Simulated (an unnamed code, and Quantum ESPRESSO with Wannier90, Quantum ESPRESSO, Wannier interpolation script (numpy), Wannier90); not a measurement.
**Do two codes agree on the Hall response of ZrOs?**

The same cell of ZrOs goes through two programs. Which numbers are robust?

Program: unnamed code, and Quantum ESPRESSO with Wannier90. Level of theory: PBEsol, plane waves, spinors with spin–orbit coupling; Wannier interpolation. Results are calculated unless marked as measured.

**1. The starting structure**

The structure is cubic, space group Pm-3m (No. 221). The conventional cell has a = 3.263 Å, b = 3.263 Å, c = 3.263 Å, α = 90.00°, β = 90.00°, γ = 90.00°. Zr has 8 Os at 2.83 Å nearest. Nearest to Os lie 8 Zr at 2.83 Å. Farther neighbours are not listed.

The cell is taken from the Crystallography Open Database. 

**2. The state with spin–orbit coupling, the unnamed code**

A spin Hall current needs spin–orbit coupling here, so the states are spinors from the start. The run fixes the density and the energy scale for the windows of the Wannier step. A path through the zone is solved too, as a test for the model.

Input file input.yaml:

```yaml
crystal:
  lattice:
    - [3.263, 0.0, 0.0]
    - [0.0, 3.263, 0.0]
    - [0.0, 0.0, 3.263]
  atoms:
    - { symbol: Zr, position: [0.5, 0.5, 0.5] }
    - { symbol: Os, position: [0.0, 0.0, 0.0] }
kpoints:
  mp_grid: { grid: [7, 7, 7] }
  band_path:
    path:
      - [0.0, 0.0, 0.0]
      - [0.0, 0.5, 0.0]
      - [0.5, 0.5, 0.0]
      - [0.0, 0.0, 0.0]
      - [0.5, 0.5, 0.5]
      - [0.0, 0.5, 0.0]
    npoints: 15
scf:
  occupations: { method: fermi_dirac, width: 0.05 }
  n_extra_bands: 26
  max_iter: 120
hamiltonian:
  xc: pbesol
magnetization:
  noncollinear: true
  spin_orbit: true
output:
  write_bands: true
  eigenvalues: true
checkpoint:
  write: ck
```

Launch:

```bash
$ dft run input.yaml --threads 2 --pin off --max-ram 6144MiB --backend cpu --events-out ev --progress --plain --runs-dir out
```

Numbers of over 12 decimals in the logs are rounded to 6 here.

Output:

```text
scf.n_extra_bands = 26 over 28 filled bands (N_el = 28.0): the run solves 54 bands
Engine: dft, aarch64-unknown-linux-gnu
Pseudopotentials: kind: paw_fr
Pseudopotential: Zr, paw_fr, valence charge 12, recommended cutoff 420 eV (normal), Zr.paw#standard-fr
Pseudopotential: Os, paw_fr, valence charge 16, recommended cutoff 420 eV (normal), Os.paw#standard-fr
Functional definition: PBEsol
[...]
k-point 0: bands = [... 24 lower, 17.9752, 17.9752, 18.5115, 18.5115, 21.9023, 21.9023, 21.9023, 21.9023, ... 22 higher]
  k-point 1: bands = [... 24 lower, 18.0337, 18.0337, 18.5453, 18.5453, 21.3451, 21.3451, 22.0684, 22.0684, ... 22 higher]
  k-point 2: bands = [... 24 lower, 18.1105, 18.1105, 18.7744, 18.7744, 20.0800, 20.0800, 21.5264, 21.5264, ... 22 higher]
  k-point 19: bands = [... 24 lower, 17.6994, 17.6994, 17.7678, 17.7678, 20.5368, 20.5368, 20.6334, 20.6334, ... 22 higher]
[key lines of the parts left out:]
SCF converged after 9 iterations
Magnetization: |M| = 0.0000 μB,  M = (+0.0000, +0.0000, +0.0000) μB
Free energy (F): -15410.276778 eV
Fermi energy:    19.617755 eV
```

Elapsed: 10 s, on 2 threads of Arm Neoverse V2, shared host; peak memory 0.45 GiB.

Numbers from this step:

| Property | Result |
| --- | --- |
| Fermi energy | 19.62 eV |

The run, held to time reversal, converged; its Fermi energy lies at 19.62 eV on this program's zero.

**3. Overlaps and projections**

The dense sums are done on a tight-binding model made from this coarse mesh. The frozen window covers the Fermi energy, where the model has to be best; the outer window reaches high to give the trial orbitals states to project on.

Trial orbitals: Zr 5s, Zr 5p, Zr 4d, Os 6s, Os 6p and Os 5d (36 spinor functions). The windows are counted from the Fermi energy of the run before: outer to 37.1 eV above it, frozen to 3.0 eV.

input.yaml, the sections that differ from step 2:

```yaml
kpoints:
  mp_grid: { grid: [7, 7, 7] }
checkpoint:
  read: ck
output:
  wannier:
    kmesh: [4, 4, 4]
    projections:
      - { species: Zr, l: s, shell: 5 }
      - { species: Zr, l: p, shell: 5 }
      - { species: Zr, l: d, shell: 4 }
      - { species: Os, l: s, shell: 6 }
      - { species: Os, l: p, shell: 6 }
      - { species: Os, l: d, shell: 5 }
    seedname: w
    disentanglement: { window: [11.59, 56.71], frozen_window: [11.59, 22.62] }
# crystal, scf, hamiltonian, magnetization: as in step 2
```

Output:

```text
Zr: the file doesn't list 5p, so it is added from the neutral free atom; the dataset's partial waves leave at most 3.6e-4 of an orbital's norm unspanned inside its sphere
Os: the file doesn't list 6p, so it is added from the neutral free atom; the dataset's partial waves leave at most 5.1e-3 of an orbital's norm unspanned inside its sphere
[...]
Crystal: 2 atoms, lattice volume = 34.742 Å³
[...]
k-point 0: bands = [... 24 lower, 17.9752, 17.9752, 18.5115, 18.5115, 21.9023, 21.9023, 21.9023, 21.9023, ... 22 higher]
  k-point 1: bands = [... 24 lower, 18.0337, 18.0337, 18.5452, 18.5452, 21.3451, 21.3451, 22.0684, 22.0684, ... 22 higher]
  k-point 2: bands = [... 24 lower, 18.1104, 18.1104, 18.7744, 18.7744, 20.0801, 20.0801, 21.5264, 21.5264, ... 22 higher]
  k-point 19: bands = [... 24 lower, 17.6994, 17.6994, 17.7678, 17.7678, 20.5367, 20.5367, 20.6333, 20.6333, ... 22 higher]
[key lines of the parts left out:]
SCF converged after 2 iterations
Magnetization: |M| = 0.0000 μB,  M = (+0.0000, +0.0000, +0.0000) μB
Free energy (F): -15410.276778 eV
Fermi energy:    19.617748 eV
```

It took 21 s on 2 threads; peak memory 0.69 GiB.

The run warns that some states missed the solver's threshold; the test on the path below shows whether that reached the model.

The run wrote the overlaps, projections and energies for the next step.

**4. Sums over the zone**

Now the model is summed over the zone. Several meshes show the convergence; the finer ones use the symmetry of the state to skip equivalent points.

A script picks the subspace from the projections, lowers the spread by a short descent, and takes spin and orbital operators from the orthonormalised projections. Pairs of states closer than 0.02 eV are damped in the spin and orbital sums (the key broadening serves the optics alone). Meshes are rounded to multiples of the Wannier mesh, and the results are averaged over the point group, which imposes its zeros and equalities. The tops of the windows are set anew from the energies on the Wannier mesh. 

Input file berry.in:

```
seed = w
model = projections
fermi_energy = 19.61776
temperature = 300
threads = 2
electrons = 12
meshes = 24 24 24  52 52 52  76 76 76
reduce_mesh = true
outer_window = 11.59 56.13
frozen_window = 11.59 22.62
subspace_iterations = 15
spread_steps = 150
start = atomic
broadening = 0.05
bands_file = bands.tsv
path = 0 0 0  0 0.5 0  0.5 0.5 0  0 0 0  0.5 0.5 0.5  0 0.5 0
check_window = 1.5
```

Launch:

```bash
$ python berry.py berry.in
```

Output:

```text
Wannier interpolation of Berry-phase quantities

 bands 88, functions 36, k-points 64 (4 4 4), neighbours 6
 states in the outer window: 62 to 70; frozen: 16 to 20
 subspace: Omega_I = 35.1339 A^2 after 15 iterations; least singular value of the projections 4.86e-02; spread descent 40 steps; share on the trial orbitals 0.9857
 total spread 56.3934 A^2
   n      centre (A)                     spread (A^2)
   1    1.6315    1.6315    1.6315     1.8463
   2    1.6315    1.6315    1.6315     1.8463
   3    1.6315    1.6315    1.6315     2.3834
   4    1.6315    1.6315    1.6315     2.3834
   5    1.6315    1.6315    1.6315     2.3838
   6    1.6315    1.6315    1.6315     2.3838
[...]
sums are averaged over 96 operations of the point group (48 with time reversal)
 Fermi level of the model for 12 electrons at 300 K: 19.6834 eV (+66 meV from the typed one)

 bands on the path within 1.5 eV of the Fermi level: miss against the run's own, r.m.s. 28.5 meV, largest 130 meV (726 levels)
 model ready after 9 s

 anomalous Hall conductivity at the Fermi level (S/cm)
   mesh            T = 0: yz          zx          xy    |  T: yz          zx          xy       seconds   points summed
   24   24   24          0.0         0.0         0.0  |         0.0         0.0         0.0      15.6     13824
   52   52   52          0.0         0.0         0.0  |         0.0         0.0         0.0       6.2      5376
   76   76   76          0.0         0.0         0.0  |         0.0         0.0         0.0      15.9     14080
 mesh 24 24 24: spin Hall z:xy x:yz y:zx     111.2     111.2     111.2; orbital    3703.5    3703.5    3703.5; Nernst   0.000   0.000   0.000
 mesh 52 52 52: spin Hall z:xy x:yz y:zx     111.1     111.1     111.1; orbital    3718.8    3718.8    3718.8; Nernst   0.000   0.000   0.000
 mesh 76 76 76: spin Hall z:xy x:yz y:zx     111.1     111.1     111.1; orbital    3711.8    3711.8    3711.8; Nernst   0.000   0.000   0.000
 largest part removed by the averaging on the shifted mesh 24 24 24 (noise of model and mesh): ahc 0, shc 7, ohc 70

 at the Fermi level, T = 300 K: states below 12.000, density of states 0.392 /eV a cell
[...]
plasma energies xx yy zz (eV):    4.758    4.758    4.758
[...]
spin Hall conductivity ((hbar/e) S/cm); rows current, columns field
   x         0.0        0.0        0.0
             0.0        0.0      111.1
             0.0     -111.1        0.0
   y         0.0        0.0     -111.1
             0.0        0.0        0.0
           111.1        0.0        0.0
   z         0.0      111.1        0.0
          -111.1        0.0        0.0
             0.0        0.0        0.0
 orbital (atom-centred) Hall conductivity ((hbar/e) S/cm); rows current, columns field
   x         0.0        0.0        0.0
             0.0        0.0     3711.8
             0.0    -3711.8        0.0
   y         0.0        0.0    -3711.8
             0.0        0.0        0.0
          3711.8        0.0        0.0
   z         0.0     3711.8        0.0
         -3711.8        0.0        0.0
             0.0        0.0        0.0
[...]
done after 46 s
```

It took 47 s on 2 threads; peak memory 0.31 GiB; 87 s of CPU time.

Counting electrons on the dense mesh moves the Fermi energy by +66 meV from the typed one; the mesh and smearing of the self-consistent run and the miss of the model all enter. All sums of the script use the moved value.

The model follows the run's bands within 1.5 eV of the Fermi energy to 29 meV r.m.s. and 130 meV at worst, inside the 50 and 400 meV that were set as limits.

On the meshes from coarse to fine the spin Hall component z:xy at 300 K reads 111, 111 and 111 (hbar/e) S/cm. The last step changes it by under 1 %, so at the Fermi energy the sum has settled for this model.

T = 300 K, mesh [76, 76, 76]. The spin Hall conductivity, z:xy = x:yz = y:zx by shift of the Fermi energy, zero at the neutral filling:

shift of the Fermi energy (eV), spin Hall conductivity, z:xy = x:yz = y:zx ((hbar/e) S/cm) and a bar:
```
    -1.50        726 ##################
    -1.35        262 #####
    -1.20        131 #
    -1.05        112 
    -0.95        130 #
    -0.80        172 ##
    -0.65        206 ###
    -0.50        152 #
    -0.35        120 
    -0.20        108 
    -0.05        108 
     0.00        111 
     0.05        116 
     0.20        148 #
     0.35        242 ####
     0.50        558 #############
     0.65       1111 ##############################
     0.80        698 ##################
     0.95        511 ############
     1.05        575 ##############
     1.20        467 ###########
     1.35        440 ##########
     1.50        441 ##########
```

**5. Self-consistent run, Quantum ESPRESSO**

The second program starts from the same cell.

Input file scf.in:

```
&control
  calculation = 'scf', prefix = 'w', outdir = './tmp', pseudo_dir = './pseudo'
/
&system
  ibrav = 0, nat = 2, ntyp = 2
  ecutwfc = 63
  occupations = 'smearing', smearing = 'fd', degauss = 0.003675
  nbnd = 55
  noncolin = .true., lspinorb = .true.
/
&electrons
  conv_thr = 1e-09, mixing_beta = 0.4, mixing_mode = 'plain', electron_maxstep = 100
/
CELL_PARAMETERS angstrom
 3.26300000 0.00000000 0.00000000
 0.00000000 3.26300000 0.00000000
 0.00000000 0.00000000 3.26300000
ATOMIC_SPECIES
 Zr 1.0 Zr.upf
 Os 1.0 Os.upf
ATOMIC_POSITIONS crystal
 Zr 0.50000000 0.50000000 0.50000000
 Os 0.00000000 0.00000000 0.00000000
K_POINTS automatic
 7 7 7 0 0 0
```

Launch:

```bash
$ OMP_NUM_THREADS=1 mpirun -n 2 pw.x -nk 2 -in scf.in > scf.out
```

Output:

```text
[excerpt: banner, timings and solver notes left out]
Program PWSCF v.7.5 starts
     bravais-lattice index     =            0
     lattice parameter (alat)  =       6.1662  a.u.
     unit-cell volume          =     234.4487 (a.u.)^3
     number of atoms/cell      =            2
     number of atomic types    =            2
     number of electrons       =        28.00
     number of Kohn-Sham states=           55
[...]
Called by electrons:
     Called by c_bands:
     Called by *egterg:
     Called by h_psi:
     General routines
     Parallel routines
=------------------------------------------------------------------------------=
   JOB DONE.
=------------------------------------------------------------------------------=
=------------------------------------------------------------------------------=
   JOB DONE.
=------------------------------------------------------------------------------=
[key lines of the parts left out:]
!    total energy              =    -303.96677013 Ry
the Fermi energy is    19.7858 ev
convergence has been achieved in   9 iterations
```

Read from the output:

```yaml
fermi_energy: 19.79 eV
```

The run, held to time reversal, converged; its Fermi energy lies at 19.79 eV on this program's zero.

**6. States on the Wannier mesh**

This interface needs every point of a uniform mesh, without symmetry, and many empty states for the outer window.

Input file nscf.in:

```
&control
  calculation = 'nscf', prefix = 'w', outdir = './tmp', pseudo_dir = './pseudo', verbosity = 'low'
/
&system
  ibrav = 0, nat = 2, ntyp = 2
  ecutwfc = 63
  occupations = 'smearing', smearing = 'fd', degauss = 0.003675
  nbnd = 90
  noncolin = .true., lspinorb = .true.
  nosym = .true., noinv = .true.
/
&electrons
  conv_thr = 1e-09, mixing_beta = 0.4, mixing_mode = 'plain', electron_maxstep = 100, diago_full_acc = .true.
/
CELL_PARAMETERS angstrom
 3.26300000 0.00000000 0.00000000
 0.00000000 3.26300000 0.00000000
 0.00000000 0.00000000 3.26300000
ATOMIC_SPECIES
 Zr 1.0 Zr.upf
 Os 1.0 Os.upf
ATOMIC_POSITIONS crystal
 Zr 0.50000000 0.50000000 0.50000000
 Os 0.00000000 0.00000000 0.00000000
K_POINTS crystal
64
 0.0000000000 0.0000000000 0.0000000000 0.01562500
 0.0000000000 0.0000000000 0.2500000000 0.01562500
 0.0000000000 0.0000000000 0.5000000000 0.01562500
 ... (the rest of the uniform mesh)
```

Launch:

```bash
$ OMP_NUM_THREADS=1 mpirun -n 2 pw.x -nk 2 -in nscf.in > nscf.out
```

Output:

```text
[excerpt: banner, timings and solver notes left out]
[banner, memory and clock lines left out]
     bravais-lattice index     =            0
     lattice parameter (alat)  =       6.1662  a.u.
     unit-cell volume          =     234.4487 (a.u.)^3
     number of atoms/cell      =            2
     number of atomic types    =            2
     number of electrons       =        28.00
     number of Kohn-Sham states=           90
     kinetic-energy cutoff     =      63.0000  Ry
     charge density cutoff     =     252.0000  Ry
[...]
40.1901  40.1901  45.2557  45.2557  45.5174  45.5174  45.6706  45.6706
    47.5590  47.5590  48.6497  48.6497  49.1337  49.1337  49.3810  49.3810
    51.4072  51.4072  51.4138  51.4138  55.8602  55.8602  56.9594  56.9594
    57.3369  57.3369  59.1101  59.1101  59.1714  59.1714  60.4469  60.4469
    60.8989  60.8989
     the Fermi energy is    20.3242 ev
     (compare with:    19.7858 eV, computed in scf)
     XML data file, pseudopotentials, collected wavefunctions
```

**7. The interface to Wannier90**

Overlaps between neighbouring points give spreads and the position operator; the spin matrices serve the spin current.

Input file pw2wan.in:

```
&inputpp
  outdir = './tmp', prefix = 'w', seedname = 'w'
  write_mmn = .true., write_amn = .true., write_spn = .true., spn_formatted = .true.
/
```

Launch:

```bash
$ OMP_NUM_THREADS=1 mpirun -n 2 pw2wannier90.x -in pw2wan.in > pw2wannier90.out
```

Output:

```text
[excerpt: banner, timings and solver notes left out]
[banner, memory and clock lines left out]
     Reading nscf_save data
     ./tmp/w.save/
     IMPORTANT: XC functional enforced from input :
     Exchange-correlation= PBESOL
                           (   1   4  10   8   0   0   0)
     Any further DFT definition will be discarded
     Please, verify this is what you really want
     Reading collected, re-writing distributed wavefunctions
      Spin CASE ( non-collinear )
  Wannier mode is: standalone
  -----------------
  *** Reading nnkp
  -----------------
[...]
0.500000    0.500000    0.500000  1  1  1    1.000000
[... cut ...]
  *** Compute  A projections
  Number of local k points =       64
  AMN calculated
  ---------------
  *** Compute  M
  ---------------
  Number of local k points =       64
  MMN calculated
  ------------------
  *** Compute  Spin
  ------------------
  Number of local k points =       64
  SPIN calculated
  *** Orbital terms are not computed
  *** SHC terms are not computed
  ----------------
  *** Write bands
  ----------------
  *** Plot info is not printed
  *** Parity info is not printed
  ------------
  *** Stop pp
  ------------
     Internal routines:
     Internal routines:
```

**8. Wannier90**

The subspace is chosen for smoothness across the zone with the frozen states kept; with no localisation steps the functions are the projections of the trial orbitals on that subspace.

Input file w.win:

```
num_wann = 36
num_bands = 74
exclude_bands = 1-16
dis_win_max = 57.77
dis_froz_max = 22.79
dis_num_iter = 100
dis_conv_tol = 1e-7
dis_mix_ratio = 0.8
num_iter = 0
conv_tol = 1e-6
conv_window = 4
num_print_cycles = 50
guiding_centres = true
spinors = true
spn_formatted = true
write_u_matrices = true
begin projections
f=0.500000,0.500000,0.500000:s;p;d
f=0.000000,0.000000,0.000000:s;p;d
end projections
begin unit_cell_cart
ang
 3.26300000 0.00000000 0.00000000
 0.00000000 3.26300000 0.00000000
 0.00000000 0.00000000 3.26300000
end unit_cell_cart
begin atoms_frac
Zr 0.50000000 0.50000000 0.50000000
Os 0.00000000 0.00000000 0.00000000
end atoms_frac
mp_grid = 4 4 4
begin kpoints
 0.0000000000 0.0000000000 0.0000000000
 0.0000000000 0.0000000000 0.2500000000
 0.0000000000 0.0000000000 0.5000000000
 ... (the rest of the uniform mesh)
end kpoints
```

Launch:

```bash
$ OMP_NUM_THREADS=1 mpirun -n 2 wannier90.x w > wannier90.out
```

Output:

```text
[excerpt: banners, tables of k-points and intermediate centres left out]
                                    SYSTEM
                                    ------
                              Lattice Vectors (Ang)
                    a_1     3.263000   0.000000   0.000000
                    a_2     0.000000   3.263000   0.000000
                    a_3     0.000000   0.000000   3.263000
                   Unit Cell Volume:      34.74171  (Ang^3)
                        Reciprocal-Space Vectors (Ang^-1)
                    b_1     1.925585   0.000000   0.000000
[...]
 All done: wannier90 exiting
```

Wannier90's subspace iteration was stopped at its cap, which is common practice; the check of the interpolation is the first test of the model.

This step gave:

| Property | Result |
| --- | --- |
| gauge-invariant spread | 34.63 Å² |
| diagonal spread | 4.32e-4 Å² |
| off-diagonal spread | 23.64 Å² |
| total spread | 58.28 Å² |

Interpolated by postw90 (geninterp) along a path through the zone, the model misses the run's bands near the Fermi energy by 20 meV r.m.s. (94 meV at most).

(Part 1 of 2 ends here.)

[Logs and program files are shortened in this print: banners, set-up blocks, solver, clock and traceback lines can be left out without a mark of their own.]

[Logs are printed without paths, hosts, clocks, repeated set-up lines and the standing remarks that a program may print on its own settings, such as how far it seeks lower states.]

[Hosts, paths, dates, database ids (printed as entryN), source tags and the programs' standing remarks are cut or masked in the printed files.]

[Where a cell is said to come from a database of computed structures, the database is the Materials Project.]

[Lattice constants of own cells that a recipe calls measured were typed without a cited source.]
